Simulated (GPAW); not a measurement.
# Cd2TeSe (P3m1): the Te K absorption edge, part 2 of 3

Aim: the near-edge shape at the Te K edge of Cd2TeSe (P3m1), and what the core hole does to it.

GPAW 26.7.0; X-ray absorption from dipole matrix elements to empty bands, plane-wave PAW LDA.

So far. Step 2 (Ground state of the crystal): The mesh shows no gap, so the system is treated as a metal and the core electron is put at the Fermi level (neutral cell). Step 3 (Spectrum without a core hole, Te atom 1): Main maxima below 27 eV (height): 6.8 eV (1.16). A K edge sees empty p states on the absorber.

**5. Spectrum with XCH, Te atom 1**

The holes are 7.8 Å apart. In GPAW the data set carries the hole's charge, so charge=0 means a charged cell and charge=-1 a neutral one. The excited electron is kept in the cell, where it fills the lowest empty states and screens the hole. After the field has converged, empty bands are computed with the density fixed and the dipole matrix elements are summed.

xas.py

```python
import numpy as np
from ase import Atoms
from ase.parallel import parprint, paropen
from gpaw import GPAW, PW, FermiDirac, Mixer, MixerDif, setup_paths
from gpaw.test import gen
setup_paths.insert(0, '.')
gen('Te', name='fch1s', xcname='LDA', corehole=(1, 0, 1), write_xml=True)
from gpaw.mpi import world
world.barrier()

atoms = Atoms('Te3Cd6Se3',
    cell=[[6.7369057, 3.88955432, 0],
     [0, -7.77910864, 0],
     [2.24563523, 3.88955432, -7.34132967]],
    scaled_positions=[[0.2092956, 0.7907044, 0.37211319],
     [0.54262894, 0.45737106, 0.37211319],
     [0.87596227, 0.12403773, 0.37211319],
     [0.0050358, 0.9949642, 0.98489259],
     [0.33836914, 0.66163086, 0.98489259],
     [0.67170247, 0.32829753, 0.98489259],
     [0.4945662, 0.83876714, 0.51630141],
     [0.82789953, 0.5054338, 0.51630141],
     [0.16123286, 0.17210047, 0.51630141],
     [0.3737694, 0.95956394, 0.87869181],
     [0.70710273, 0.6262306, 0.87869181],
     [0.04043606, 0.29289727, 0.87869181]],
    pbc=True)
atoms.calc = calc = GPAW(legacy_gpaw=True, mode=PW(430), xc='LDA', setups={0: 'fch1s'},
    kpts={'size': (3, 3, 3), 'gamma': True}, occupations=FermiDirac(0.1),
    charge=-1, mixer=Mixer(0.1, 5, 50), maxiter=150,
    convergence={'density': 0.0001}, txt='scf.txt')
energy = atoms.get_potential_energy() + calc.get_reference_energy()
ef = calc.get_fermi_level()
out = dict(energy=energy, fermi=ef, forces=atoms.get_forces().tolist())
parprint(f'all-electron energy {energy:.4f} eV, Fermi level {ef:.4f} eV')
ev = np.array([[calc.get_eigenvalues(k, s) for k in range(len(calc.get_ibz_k_points()))] for s in range(calc.get_number_of_spins())])
out['homo'], out['lumo'], out['counts'] = ev[ev < ef].max(), ev[ev > ef].min(), sorted(set((ev < ef).sum((0, 2)).tolist()))
out['filled'] = (ev[:, 0] < ef).sum(1).tolist()

from ase.units import Ha
from gpaw.xas import dipole_matrix_elements
nb = int(calc.get_number_of_electrons() / 2) + 231
top, nb = nb, nb + 8 + nb // 12
nscf = calc.fixed_density(kpts={'size': (3, 3, 3), 'gamma': True}, nbands=nb,
    convergence={'bands': top, 'eigenstates': 1e-5}, maxiter=60, txt='nscf.txt')
cell = atoms.cell.array
ops = [cell.T @ U.T @ np.linalg.inv(cell.T) for U in nscf.wfs.kd.symmetry.op_scc]
E = np.arange(-6, 34, 0.1)
fwhm = np.interp(E, [4, 25], [9.89, 9.89])
Y, X, zero, highest = 0, 0, 1e9, 1e9
for spin in range(nscf.get_number_of_spins()):
    wfs = nscf.wfs
    A = dipole_matrix_elements(wfs.setups[0])
    eps = np.zeros((wfs.kd.nibzkpts, nb))
    d = np.zeros((3, A.shape[1], wfs.kd.nibzkpts, nb), complex)
    for kpt in wfs.kpt_u:
        if kpt.s == spin and 0 in kpt.P_ani:
            eps[kpt.k] = kpt.eps_n * Ha
            d[:, :, kpt.k] = (kpt.weight * wfs.nspins / 2) ** 0.5 * np.inner(A, kpt.P_ani[0])
    world.sum(eps)
    world.sum(d)
    T = np.einsum('amkn,bmkn->abkn', d, d.conj()).real
    T = sum(np.einsum('ai,ijkn,bj->abkn', R, T, R) for R in ops) / len(ops)
    empty = eps > ef
    zero, highest = min(zero, eps[empty].min()), min(highest, eps[:, top - 1].min())
    lines = [(eps, T, empty)] if spin == 0 else lines + [(eps, T, empty)]
for eps, T, empty in lines:
    f = np.einsum('aakn->akn', T).reshape(3, -1)
    x = eps.ravel() - zero
    w = np.interp(x, E, fwhm) / 2.35482
    g = np.exp(-0.5 * ((E[:, None] - x) / w) ** 2) / (w * (2 * np.pi) ** 0.5)
    Y = Y + (f * empty.ravel()) @ g.T
    X = X + (f * ~empty.ravel()) @ g.T
out.update(E=E.round(2).tolist(), xas=Y.tolist(), xes=X.tolist(), zero=zero, valid=highest - zero, nk=len(eps), nb=nb)
for i in range(0, len(E), 10):
    parprint(f'{E[i]:7.2f}', *(f'{v:10.3e}' for v in Y[:, i]))
import json
with paropen('out.json', 'w') as f:
    json.dump(out, f)
```

Command:

```
$ OMP_NUM_THREADS=1 mpirun -n 4 gpaw python xas.py
```

Numbers of over 12 decimals in the logs are rounded to 6 here.

What it wrote:

```text
Input parameters:
  charge: -1
  convergence: {density: 0.0001}
  kpts: {gamma: True,
         size: (3, 3, 3)}
  maxiter: 150
  mixer: {backend: pulay,
          beta: 0.1,
          method: separate,
          nmaxold: 5,
          weight: 50}
  mode: {ecut: 430.0,
         name: pw}
  occupations: {fixmagmom: False,
                name: fermi-dirac,
                width: 0.1}
  setups: {0: fch1s}

Initialize ...

[... PAW data sets ...]

Reference energy: -1632294.639544  # eV

Spin-paired calculation

[... convergence settings ...]
Symmetries present (total): 1
  [... symmetry matrices ...]

27 k-points: 3 x 3 x 3 Monkhorst-Pack grid
14 k-points in the irreducible part of the Brillouin zone
       k-points in crystal coordinates                weights
   0:     0.00000000    0.00000000    0.00000000          1/27
   1:     0.00000000    0.00000000    0.33333333          2/27
   2:     0.00000000    0.33333333   -0.33333333          2/27
   3:     0.00000000    0.33333333    0.00000000          2/27
   4:     0.00000000    0.33333333    0.33333333          2/27
   5:     0.33333333   -0.33333333   -0.33333333          2/27
   6:     0.33333333   -0.33333333    0.00000000          2/27
   7:     0.33333333   -0.33333333    0.33333333          2/27
   8:     0.33333333    0.00000000   -0.33333333          2/27
   9:     0.33333333    0.00000000    0.00000000          2/27
          ...
  13:     0.33333333    0.33333333    0.33333333          2/27

Wave functions: Plane wave expansion
  Cutoff energy: 430.000 eV
  Number of coefficients (min, max): 7771, 7796
  Pulay-stress correction: 0.000000 eV/Ang^3 (de/decut=0.000000)
  Using FFTW library
  Wavefunction extrapolation:
    Improved wavefunction reuse through dual PAW basis

Occupation numbers: Fermi-Dirac:
  width: 0.1000  # eV

Eigensolver
   Davidson(niter=2)

Densities:
  Coarse grid: 40*40*42 grid
  Fine grid: 80*80*84 grid
  Total Charge: 0.000000

Density mixing:
  Method: separate
  Backend: pulay
  Linear mixing parameter: 0.1
  old densities: 5
  Width of damping distribution: 1.1
  Damping of long wavelength oscillations: 50

[... Hamiltonian set-up ...]
Number of atoms: 12
Number of atomic orbitals: 78
Number of bands in calculation: 70
Number of valence electrons: 109
Bands to converge: occupied

... initialized

Initializing position-dependent things.

Density initialized from atomic densities
Creating initial wave functions:
  70 bands from LCAO basis set

                       Te

          Cd   Te    Cd

       Te
          Se Cd      SeCd

               Cd
             Se
       Cd

Atomic positions and initial magnetic moments

Positions:
   0 Te     2.245635   -3.889554   -2.731806    ( 0.0000,  0.0000,  0.0000)
   1 Te     4.491270    0.000000   -2.731806    ( 0.0000,  0.0000,  0.0000)
   2 Te     6.736906    3.889554   -2.731806    ( 0.0000,  0.0000,  0.0000)
   3 Cd     2.245635   -3.889554   -7.230421    ( 0.0000,  0.0000,  0.0000)
   4 Cd     4.491270    0.000000   -7.230421    ( 0.0000,  0.0000,  0.0000)
   5 Cd     6.736906    3.889554   -7.230421    ( 0.0000,  0.0000,  0.0000)
   6 Cd     4.491270   -2.593036   -3.790339    ( 0.0000,  0.0000,  0.0000)
   7 Cd     6.736906    1.296518   -3.790339    ( 0.0000,  0.0000,  0.0000)
   8 Cd     2.245635    1.296518   -3.790339    ( 0.0000,  0.0000,  0.0000)
   9 Se     4.491270   -2.593036   -6.450766    ( 0.0000,  0.0000,  0.0000)
  10 Se     6.736906    1.296518   -6.450766    ( 0.0000,  0.0000,  0.0000)
  11 Se     2.245635    1.296518   -6.450766    ( 0.0000,  0.0000,  0.0000)

Unit cell:
           periodic     x           y           z      points  spacing
  1. axis:    yes    6.736906    3.889554    0.000000    40     0.1611
  2. axis:    yes    0.000000   -7.779109    0.000000    40     0.1611
  3. axis:    yes    2.245635    3.889554   -7.341330    42     0.1748

  Lengths:   7.779109   7.779109   8.606197
  Angles:  116.868739  63.131261 120.000000

Effective grid spacing dv^(1/3) = 0.1789

iter:   1   -50.857484
iter:   2   -49.512961   -1.88  -1.24
iter:   3   -47.729666   -1.27  -1.31
iter:   4   -47.712160   -3.07  -1.56
iter:   5   -47.637129   -2.86  -1.61
iter:   6   -47.612104   -2.98  -2.25
iter:   7   -47.605411c  -3.67  -2.39
iter:   8   -47.604796c  -4.95  -3.03
iter:   9   -47.604524c  -4.81  -3.10
iter:  10   -47.604535c  -5.68  -3.43
iter:  11   -47.604517c  -6.44  -3.55
iter:  12   -47.604486c  -6.37  -3.65
iter:  13   -47.604474c  -6.96  -3.95
iter:  14   -47.604473c  -7.15  -4.12c
iter:  15   -47.604478c  -7.66c -4.20c

Converged after 15 iterations.

Dipole moment: (-1.356150, -2.348921, -25.756423) |e|*Ang

Energy contributions relative to reference atoms: (reference = -1632294.639544)

Kinetic:       +106.292250
Potential:     -101.379490
External:        +0.000000
XC:             -53.147438
Entropy (-ST):   -0.097733
Local:           +0.679067
SIC:             +0.000000
--------------------------
Free energy:    -47.653344
Extrapolated:   -47.604478

Showing only first 2 kpts
 Kpt  Band  Eigenvalues  Occupancy
  0    52      2.89296    2.00000
  0    53      2.91219    2.00000
  0    54      3.25265    2.00000
  0    55      4.72747    1.87323

  1    52      2.69471    2.00000
  1    53      2.71848    2.00000
  1    54      4.51681    1.98367
[...]
Fermi level: 4.99677

No gap
No difference between direct/indirect transitions

Forces in eV/Ang:
  0 Te    0.00000   -0.00000   -0.02699
  1 Te    0.00000    0.00000   -0.03620
  2 Te   -0.00000   -0.00000   -0.03213
  3 Cd   -0.00000    0.00000    0.15671
  4 Cd   -0.00000   -0.00000    0.87872
  5 Cd   -0.00000    0.00000    0.19523
  6 Cd    0.56319    0.32763   -0.40057
  7 Cd   -0.56533    0.32392   -0.40057
  8 Cd    0.00214   -0.65156   -0.40057
  9 Se   -0.06609   -0.03726    0.02181
 10 Se    0.06532   -0.03861    0.02181
 11 Se    0.00078    0.07587    0.02181
Scalar-relativistic atomic LDA calculation for Te (Tellurium, Z=52)
Core hole in 1s state (1s occupation: 1.0)
750 radial gridpoints.
|------------------------------------------------|
|------------------------------------------------|
[... the atom generator's iteration count ...]

Energy contributions:
-------------------------
Kinetic:    +5831.321357
XC:          -153.513662
Potential: -11291.352197
-------------------------
Total:      -5613.544503

state      eigenvalue         ekin         rmax
-----------------------------------------------
1s^1.0 : -1185.210848  1493.397688        0.018
2s^2.0 :  -184.998891   318.100813        0.100
2p^6.0 :  -168.074627   302.795167        0.080
3s^2.0 :   -37.640471    92.789286        0.288
3p^6.0 :   -31.872313    86.742867        0.280
3d^10.0:   -22.685311    79.709545        0.231
4s^2.0 :    -6.878637    26.496093        0.685
4p^6.0 :    -5.026799    23.022209        0.715
4d^10.0:    -2.212504    16.857816        0.777
5s^2.0 :    -0.963070     4.683437        1.695
5p^4.0 :    -0.571806     3.187339        1.973
-----------------------------------------------
(units: Bohr and Hartree)

Generating PAW setup
Kinetic energy of the core from tauc = 5969.273166888248
Cutoffs:
rc(s)=2.230
rc(p)=2.260
rc(d)=2.340
rc(vbar)=2.160
rc(comp)=2.160
rc(nct)=2.340

Kinetic energy of the core states: 5809.205126
Charge: 1.0
Core electrons: 45.0
Valence electrons: 6.0
Pseudo-core charge: 1.309408
Shape function alpha=2.143
Pseudo-electron charge 8.249732
state    eigenvalue         norm
--------------------------------
5s(2) :    -0.963070     1.337789
*s    :     0.036930
5p(4) :    -0.571806     1.066187
*p    :     0.428194
*d    :     0.000000
--------------------------------

Diagonalizing with gridspacing h=0.050

state   all-electron     PAW
-------------------------------
5s:      -0.963070    -0.968339
5p:      -0.571806    -0.574561
*d:                   -0.150635
*f:                   -0.022715
-------------------------------
all-electron energy -1632342.2440 eV, Fermi level 4.9968 eV
[...]
31.00  1.276e-08  1.278e-08  1.234e-08
  32.00  1.239e-08  1.242e-08  1.188e-08
  33.00  1.186e-08  1.190e-08  1.130e-08
```

Run time: 13 min. Hardware: 4 MPI ranks of Arm Neoverse N1, shared host; peak memory 0.67 GiB.

The Te K spectrum, Te atom 1, excited-electron core hole (neutral cell) (energy from the lowest empty level; intensity scaled to a mean of 1 over the first 20 eV; polarised curves are means over the symmetry-equivalent atoms):

```tsv
E (eV)	isotropic	ε ⊥ c	ε ∥ c
-2.0	0.45	0.45	0.47
-1.0	0.58	0.57	0.59
0.0	0.70	0.69	0.72
1.0	0.82	0.81	0.84
2.0	0.93	0.92	0.95
3.0	1.01	1.00	1.03
4.0	1.06	1.06	1.08
5.0	1.09	1.09	1.10
6.0	1.10	1.09	1.10
7.0	1.08	1.08	1.09
8.0	1.06	1.06	1.06
9.0	1.03	1.03	1.03
10.0	1.01	1.01	1.01
11.0	0.99	0.99	0.99
12.0	0.98	0.98	0.98
13.0	0.97	0.98	0.97
14.0	0.98	0.98	0.97
15.0	0.98	0.99	0.97
16.0	0.99	1.00	0.97
17.0	1.00	1.01	0.98
18.0	1.01	1.02	0.99
19.0	1.02	1.02	1.00
20.0	1.02	1.02	1.02
21.0	1.03	1.02	1.04
22.0	1.03	1.03	1.05
23.0	1.04	1.03	1.07
24.0	1.05	1.04	1.08
25.0	1.06	1.04	1.09
26.0	1.07	1.05	1.09
27.0	1.07	1.06	1.08
28.0	1.07	1.07	1.08
29.0	1.07	1.07	1.06
30.0	1.06	1.06	1.04
31.0	1.03	1.05	1.01
32.0	1.00	1.02	0.97
```

Main maxima below 27 eV (height): 5.6 eV (1.10). 

**6. Reference energy of the cell**

The cell and mesh change for the next run, so it gets a reference energy of its own.

scf.py

```python
import numpy as np
from ase import Atoms
from ase.parallel import parprint, paropen
from gpaw import GPAW, PW, FermiDirac, Mixer, MixerDif, setup_paths
from gpaw.test import gen
setup_paths.insert(0, '.')
gen('Te', name='nch1s', xcname='LDA', corehole=(1, 0, 0), write_xml=True)
from gpaw.mpi import world
world.barrier()

atoms = Atoms('TeCd2Se',
    cell=[[-2.24563523, -3.88955432, 0],
     [-4.49127047, 0, 0],
     [0, 0, -7.34132967]],
    scaled_positions=[[0, 0, 0.37211319],
     [0, 0, 0.98489259],
     [0.66666667, 0.66666667, 0.51630141],
     [0.66666667, 0.66666667, 0.87869181]],
    pbc=True)
atoms.calc = calc = GPAW(legacy_gpaw=True, mode=PW(430), xc='LDA', setups={0: 'nch1s'},
    kpts={'size': (5, 5, 3), 'gamma': True}, occupations=FermiDirac(0.1),
    charge=0, mixer=Mixer(0.1, 5, 50), maxiter=150,
    convergence={'density': 0.0001}, txt='scf.txt')
energy = atoms.get_potential_energy() + calc.get_reference_energy()
ef = calc.get_fermi_level()
out = dict(energy=energy, fermi=ef, forces=atoms.get_forces().tolist())
parprint(f'all-electron energy {energy:.4f} eV, Fermi level {ef:.4f} eV')
ev = np.array([[calc.get_eigenvalues(k, s) for k in range(len(calc.get_ibz_k_points()))] for s in range(calc.get_number_of_spins())])
out['homo'], out['lumo'], out['counts'] = ev[ev < ef].max(), ev[ev > ef].min(), sorted(set((ev < ef).sum((0, 2)).tolist()))
out['filled'] = (ev[:, 0] < ef).sum(1).tolist()
import json
with paropen('out.json', 'w') as f:
    json.dump(out, f)
```

Command:

```
$ OMP_NUM_THREADS=1 mpirun -n 4 gpaw python scf.py
```

What it wrote:

```text
Input parameters:
  convergence: {density: 0.0001}
  kpts: {gamma: True,
         size: (5, 5, 3)}
  maxiter: 150
  mixer: {backend: pulay,
          beta: 0.1,
          method: separate,
          nmaxold: 5,
          weight: 50}
  mode: {ecut: 430.0,
         name: pw}
  occupations: {fixmagmom: False,
                name: fermi-dirac,
                width: 0.1}
  setups: {0: nch1s}

Initialize ...

[...]
5s(2) :    -0.563619     1.261507
*s    :     0.436381
5p(4) :    -0.224650     1.044190
*p    :     0.775350
*d    :     0.000000
--------------------------------

Diagonalizing with gridspacing h=0.050

state   all-electron     PAW
-------------------------------
5s:      -0.563619    -0.566817
5p:      -0.224650    -0.225887
*d:                    0.033165
*f:                    0.071329
-------------------------------
all-electron energy -554739.5912 eV, Fermi level 3.3696 eV
[key lines of the parts left out:]
Converged after 13 iterations.
Dipole moment: (-2.131833, -1.230815, -8.685186) |e|*Ang
Free energy:    -12.992334
Fermi level: 3.36957
```

Run time: 18 s. Hardware: 4 MPI ranks; peak memory 0.2 GiB.

[end of part 2 of 3]

[Banner, clock and machine lines of the logs are left out without a mark of their own.]

[Logs are printed without paths, hosts, clocks, repeated set-up lines and the standing remarks that a program may print on its own settings, such as how far it seeks lower states.]

[Hosts, paths, dates, database ids (printed as entryN), source tags and the programs' standing remarks are cut or masked in the printed files.]

[Lists of maxima count a maximum above −3 eV only where it reaches 4 % of the highest in the window and stands out from its surroundings by 2 % of it (1.5 % where it reaches 55 %); shoulders and weaker maxima are passed over, and of the rest the first, up to two pre-edge ones and the few strongest are named.]
